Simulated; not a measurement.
# BP (F-43m): Sb_B, q = +1, part 2 of 2

Wanted: the geometry of Sb_B at charge +1 in BP (F-43m), and the states that it brings. We take a cell of 54 host atoms with 1 B taken out and 1 Sb put in.

Plane-wave PAW DFT, r2SCAN; relaxation and single points of a defect supercell at fixed charge in a uniform background.

So far: The structure; Relaxation, r2SCAN.

**3. Single point on the relaxed structure**

Level of this step: plane-wave PAW DFT, r2SCAN; single point of a charged defect supercell on the structure relaxed with r2SCAN; PAW set soft_1.

This run also reports how far each state near the gap is spread, and the spin density at the nuclei.

qp1_M1.point/input.yaml reads:

```yaml
crystal:
  checkpoint: "../qp1_M1.relax.run"
  host: checkpoint
total_charge: 1
basis:
  ecutwfc: 500
  xc_grid: 2
hamiltonian:
  xc: r2scan
  pseudopotentials: { kind: paw, paw: { folder: soft_1 } }
kpoints:
  mp_grid: { grid: [2, 2, 2], shift: [0.5, 0.5, 0.5] }
magnetization:
  spin_polarized: true
  initial_magnetization: 1
  spin_locking: { lock_magnetization: hard }
scf:
  occupations: { method: fixed }
  max_iter: 100
output:
  forces: true
  eigenvalues: true
  charged_corrections:
    epsilon: 9.31
    static_epsilon: 9.42
    defect_position: [0.666667, 0.333333, 0.666667]
  eigenstates: { localisation: true }
  populations: true
  efg: {}
checkpoint:
  read: "../qp1_M1.relax.run"
  write: "../qp1_M1.point.run"
  compress: false
  write_wavefunctions: false
  write_every: 100000
```

On the command line:

```console
$ dft run input.yaml --threads 4 --pin off --max-ram 7536MiB --backend cpu --events-out ev --progress --plain --runs-dir out
```

Numbers of over 12 decimals in the logs are rounded to 6 here.

Output:

```text
[...]
crystal.checkpoint: the structure is that of <dir>, a `relax` run, at its step 5: its result, under r2scan at a charge of 1 e; 54 atoms read, 0 with a starting moment; crystal.structure_sha256 for this input is
Sb: output.efg is read without spin–orbit coupling, which moves field gradients at and beside such atoms by some per cent and up to a factor of two; PAW files take it under magnetization.noncollinear and magnetization.spin_orbit
[...]
Crystal: 54 atoms, lattice volume = 630.129 Å³
Basis set: ecut = 500 eV, 16049 PW (Γ), exchange–correlation on 144×144×144 points (8 copies of the dense FFT grid, shifted against one another)
Bands: 168, of which v1, the nominal top of the filled ones, is band 114 counted from 1 (113 counted from 0)
Symmetry: 1 space group operations
[...]
k-points: 4 of 8 (time reversal used)
[...]
Stability of the state it starts from, as read at its close in the collinear treatment: not read, because the mixer in use, unlike msr1, does not test its closes by its own steps (another_mixer); its run was given moments
Starting moments: Σ|m| = 1 μB on 54 of 54 sites; this step starts from the density that it was given
[...]
SCF iter   1: F=—  HF=-31097.062286 eV  |F-HF|=—  |Δ(HF+E_count)|=         —  Δρ=3.15e-7 (↑3.06e-7 ↓3.15e-7)  dr2=2.20e-9  dr2_τ=1.45e-11  dr2_m=5.31e-12  M=1.000 μB ∫|m|=1.054 μB  β_m=1.20  ethr=3.05e-12  ⟨swp⟩=3.6  Hψ=3189  notcnv=0
[...]
SCF iter   2: F=-31097.062286 eV  HF=-31097.062286 eV  |F-HF|=3.09e-10  |Δ(HF+E_count)|=  2.62e-10  Δρ=2.34e-7 (↑2.30e-7 ↓2.34e-7)  dr2=1.23e-9  dr2_τ=7.96e-12  dr2_m=6.90e-13  M=1.000 μB ∫|m|=1.054 μB  ethr=1.00e-12  ⟨swp⟩=2.0  Hψ=2016  notcnv=0
SCF 1 converged in 2 iterations: F = -31097.062286 eV  dr2 = 1.23e-9
[...]
this state was not tested for a lower state beside it, because the mixer in use, unlike msr1, does not test its closes by its own steps (another_mixer; see scf.mixing.algorithm and scf.lower_state_search)
SCF converged after 2 iterations
Magnetization: 1.0000 μB (114.0000 up, 113.0000 down)
Absolute magnetization: 1.0502 μB (∫|ρ↑−ρ↓|, with the PAW one-centre terms)
[...]
Per-site moments (μB) at R_I (Å): [(0.00381758, 0.808124), (0.00538513, 0.794462), (0.00362884, 0.807894), [... 51 left out ...]
Free energy (F): -31097.062286 eV
[...]
Internal energy: -31097.062286 eV  (E = F + TS)
E sigma→0 (E₀):  -31097.062286 eV
Fermi energy:    10.999940 (↑ 10.999940, ↓ 9.504918) eV
[...]
--- Forces (eV/Å), atoms counted from 1 ---
  atom   1  B      0.00211586     0.00147105     0.00064865
  atom   2  P      0.00178683     0.00368870     0.00334013
  [... 8 atoms left out ...]
  atom  11  B     -0.00443104     0.00446388    -0.00157940
  [... 10 atoms left out ...]
  atom  22  P      0.00040376     0.01012632     0.00108775
  [... 1 atom left out ...]
  atom  24  P      0.00721044     0.01514468    -0.01241587
  [... 3 atoms left out ...]
  atom  28  P      0.00025630    -0.00518307     0.00291621
  [... 6 atoms left out ...]
  atom  35  B      0.00022816    -0.00326386     0.00116999
  [... 4 atoms left out ...]
  atom  40  P     -0.01199235     0.00783576     0.00759030
  [... 2 atoms left out ...]
  atom  43  B      0.00072708     0.00177316     0.00219322
  [... 3 atoms left out ...]
  atom  47  Sb     0.00682358    -0.01686400     0.00088338
  [... 3 atoms left out ...]
  atom  51  B     -0.00447247     0.00163326    -0.00252234
  [... 1 atom left out ...]
  atom  53  B      0.00054600    -0.00453506     0.00397181
  [... 1 atom left out ...]
  max |Σ_I F_I| component: 2.67e-3 eV/Å
--- PAW observables at the nuclei: V_zz in 10²¹ V/m², potentials from the cell's mean, atoms counted from 1 ---
  [... 20 lines on atoms farther from the defect left out ...]
  atom  11  B  V_zz =    +0.337653   η = 0.4700   by run symmetry: allowed
            electrostatic potential = -326.494505 V   contact ρ = 485.136010 e/Å³   contact ρ_s (e/Å³): all electrons +0.132993, valence +0.123962
  [... 20 lines on atoms farther from the defect left out ...]
  atom  22  P  V_zz =    +6.135649   η = 0.0020   by run symmetry: allowed
[...]
atom  24  P  V_zz =    +5.710240   η = 0.0731   by run symmetry: allowed
[...]
atom  28  P  V_zz =    +5.717651   η = 0.0723   by run symmetry: allowed
[...]
atom  35  B  V_zz =    +0.297851   η = 0.8463   by run symmetry: allowed
[...]
atom  40  P  V_zz =    +5.714476   η = 0.0723   by run symmetry: allowed
[...]
atom  43  B  V_zz =    +0.335927   η = 0.4784   by run symmetry: allowed
[...]
atom  47  Sb V_zz =    +2.180725   η = 0.0449   by run symmetry: allowed
[...]
atom  51  B  V_zz =    +0.298527   η = 0.8551   by run symmetry: allowed
[...]
atom  53  B  V_zz =    +0.335926   η = 0.4726   by run symmetry: allowed
[...]
--- Charged-cell corrections in eV (Makov–Payne, q = +1.000 e, ε = 9.310 of the electrons, 9.420 with the ions) ---
[...]
E_corr1          = +0.260537  (monopole, q²α_M/2εL)
  F Makov-Payne    = n/a  (the rows are of the electrons' constant alone; dft place-levels tells what screens the charge)
[...]
--- Band table (eV; the first three rows and the last of 8) ---
[...]
[... further k-points left out ...]
--- Löwdin populations: 54 sites ---
  site symbol       q [e]    m [muB]
     0      B      3.6344     0.0103
     1      P      4.2662     0.0137
  [... 8 atoms left out ...]
    10      B      3.6559     0.0180
  [... 10 atoms left out ...]
    21      P      4.4191     0.0511
  [... 1 atom left out ...]
    23      P      4.4207     0.0779
  [... 3 atoms left out ...]
    27      P      4.4206     0.0780
  [... 6 atoms left out ...]
    34      B      3.6550     0.0098
  [... 4 atoms left out ...]
    39      P      4.4208     0.0785
  [... 2 atoms left out ...]
    42      B      3.6559     0.0179
  [... 3 atoms left out ...]
    46     Sb     14.2179     0.0779
  [... 3 atoms left out ...]
    50      B      3.6549     0.0098
  [... 1 atom left out ...]
    52      B      3.6560     0.0179
  [... 1 atom left out ...]
  spilling = 0.008747 (of n_electrons = 227.000000)
```

The job ended after 33 s (4 threads of Intel Xeon Platinum 8488C (Sapphire Rapids), shared host; peak memory 3.1 GiB; 2.1 min of CPU time).

States next to the filling edge at the first k-point, on the run's own zero (eigenstates.tsv). The participation number counts the atoms that a state is spread over, of 54; bands count from 0.

| spin | band | energy (eV) | occupation | participation | largest share on | share |
| --- | --- | --- | --- | --- | --- | --- |
| down | 107 | 8.231 | 1.00 | 42.6 | B1 | 0.04 |
| down | 108 | 8.585 | 1.00 | 45.3 | Sb47 | 0.04 |
| down | 109 | 8.586 | 1.00 | 45.3 | Sb47 | 0.04 |
| down | 110 | 8.727 | 1.00 | 52.5 | Sb47 | 0.03 |
| down | 111 | 9.504 | 1.00 | 51.7 | Sb47 | 0.03 |
| down | 112 | 9.505 | 1.00 | 51.7 | Sb47 | 0.03 |
| down | 113 | 11.049 | 0.00 | 31.9 | Sb47 | 0.07 |
| down | 114 | 11.387 | 0.00 | 41.6 | Sb47 | 0.07 |
| down | 115 | 11.388 | 0.00 | 41.7 | Sb47 | 0.07 |
| down | 116 | 11.728 | 0.00 | 47.8 | P28 | 0.04 |
| down | 117 | 11.729 | 0.00 | 47.8 | P40 | 0.04 |
| up | 108 | 8.567 | 1.00 | 45.9 | P24 | 0.04 |
| up | 109 | 8.568 | 1.00 | 45.9 | P16 | 0.04 |
| up | 110 | 8.704 | 1.00 | 52.6 | Sb47 | 0.03 |
| up | 111 | 9.490 | 1.00 | 51.9 | Sb47 | 0.03 |
| up | 112 | 9.491 | 1.00 | 51.9 | Sb47 | 0.03 |
| up | 113 | 10.854 | 1.00 | 27.1 | Sb47 | 0.09 |
| up | 114 | 11.310 | 0.00 | 37.7 | Sb47 | 0.08 |
| up | 115 | 11.312 | 0.00 | 37.8 | Sb47 | 0.08 |
| up | 116 | 11.632 | 0.00 | 37.7 | Sb47 | 0.08 |
| up | 117 | 11.689 | 0.00 | 47.7 | P28 | 0.04 |
| up | 118 | 11.689 | 0.00 | 47.7 | P40 | 0.04 |

Under r2SCAN at the first k-point of a 2×2×2 shifted mesh, the highest filled state is spin up, spread over 27 of 54 atoms, and the lowest empty one, 0.19 eV above it, is spin down, spread over 32 of 54 atoms.

Valence electrons by atom (Löwdin), nearest atoms first, with the excess over far atoms of the same element, which can also hold differences between inequivalent host sites (the log counts sites from 0):

| atom | distance from the centre (Å) | electrons | excess |
| --- | --- | --- | --- |
| Sb47 | 0.01 | 14.218 | - |
| P22 | 2.32 | 4.419 | 0.143 |
| P28 | 2.33 | 4.421 | 0.145 |
| P24 | 2.34 | 4.421 | 0.145 |
| P40 | 2.34 | 4.421 | 0.145 |
| B53 | 3.25 | 3.656 | 0.026 |
| B11 | 3.26 | 3.656 | 0.026 |
| B43 | 3.26 | 3.656 | 0.026 |

The atoms' spheres hold 0.30 of the 1 μB, none over 0.04 μB.

Contact couplings A = (2/3) μ0 ge μB gN μN ρs / (2S h), for each element's most abundant magnetic isotope:

| atom | isotope | distance from the centre (Å) | contact spin density (e/Å³) | A (MHz) |
| --- | --- | --- | --- | --- |
| Sb47 | 121Sb | 0.01 | 15.6 | 2482.4 |
| P40 | 31P | 2.34 | 0.293 | 78.8 |
| P28 | 31P | 2.33 | 0.293 | 78.5 |
| P24 | 31P | 2.34 | 0.292 | 78.4 |
| P16 | 31P | 4.94 | 0.210 | 56.5 |
| P2 | 31P | 4.94 | 0.210 | 56.4 |
| P32 | 31P | 4.94 | 0.208 | 55.8 |
| P48 | 31P | 5.89 | 0.188 | 50.5 |
| P12 | 31P | 3.77 | 0.128 | 34.5 |
| P44 | 31P | 3.76 | 0.128 | 34.4 |

From the caveats of place-levels on the r2SCAN run of this state at a 2×2×2 shifted mesh, each cut to its opening words:

- charge +1 (1 μB): it parts from the run at its places by a charge that spreads by about 2.3 Å along one vector (1.4 Å or more is wide), by its potential at epsilon 9.31, taken [...]
- charge +1 (1 μB): flagged: stability check not made

**4. What came out**

* charge: +1
* total moment: 1.00 μB, locked in the input
* energy gained in the first finished relaxation of this state as set up: 10.85 eV, from the randomly displaced start
* largest displacement from the ideal sites: 0.38 Å
* neighbours of Sb47: P 2.33, P 2.33, P 2.33, P 2.34, B 3.24, B 3.24, B 3.25, B 3.26, B 3.26, B 3.26, B 3.26, B 3.26, B 3.26, B 3.27 Å
* move of Sb47 off its site: 0.02 Å
* highest filled state at the first k-point: spin up, spread over 27 of 54 atoms
* lowest empty state at the first k-point: 0.19 eV above it, spin down, spread over 32 of 54 atoms

What this shows: At charge +1 the cell relaxes by 10.85 eV from its start (a figure that depends in part on that start) in its first finished relaxation; after the last one (r2SCAN) atoms stand up to 0.38 Å from the ideal sites; at the first k-point the highest filled state is spread over 27 of 54 atoms and the lowest empty one lies 0.19 eV above it. place-levels (r2SCAN) holds charge +1 at 1 μB, and puts (+2/+1) at 0.65 eV and (+1/0) at 1.08 eV above the valence top, with a gap of 1.41 eV. The energy fell by 10.847 eV from the randomly displaced start; against the sites as typed, P40 ends farthest off, by 0.38 Å, once the mean shift is taken out. Against a neutral run at the same places, place-levels reads the difference in charge as wide (2.29 Å where it is widest against the cell, wide from 1.36 Å); the carrier so read can be that of either run. Under r2SCAN the spin or a carrier reads as spread out; as far as it is, those hyperfine couplings shrink as the cell grows and aren't those of a centre alone. What this leaves open: r2SCAN makes the gap too small and tends to spread out bound carriers; spin–orbit coupling, which can matter with heavy atoms, is left out.

[Logs are printed without paths, hosts, clocks, repeated set-up lines and the standing remarks that a program may print on its own settings, such as how far it seeks lower states.]

[Hosts, paths, dates, database ids (printed as entryN), source tags and the programs' standing remarks are cut or masked in the printed files.]

[A defect's name tells the site on which it was built; relaxed atoms can leave that site.]

[For some hosts the program warned that the k-mesh of the response run may be too coarse for force constants and the static dielectric constant; such warnings are not shown here.]
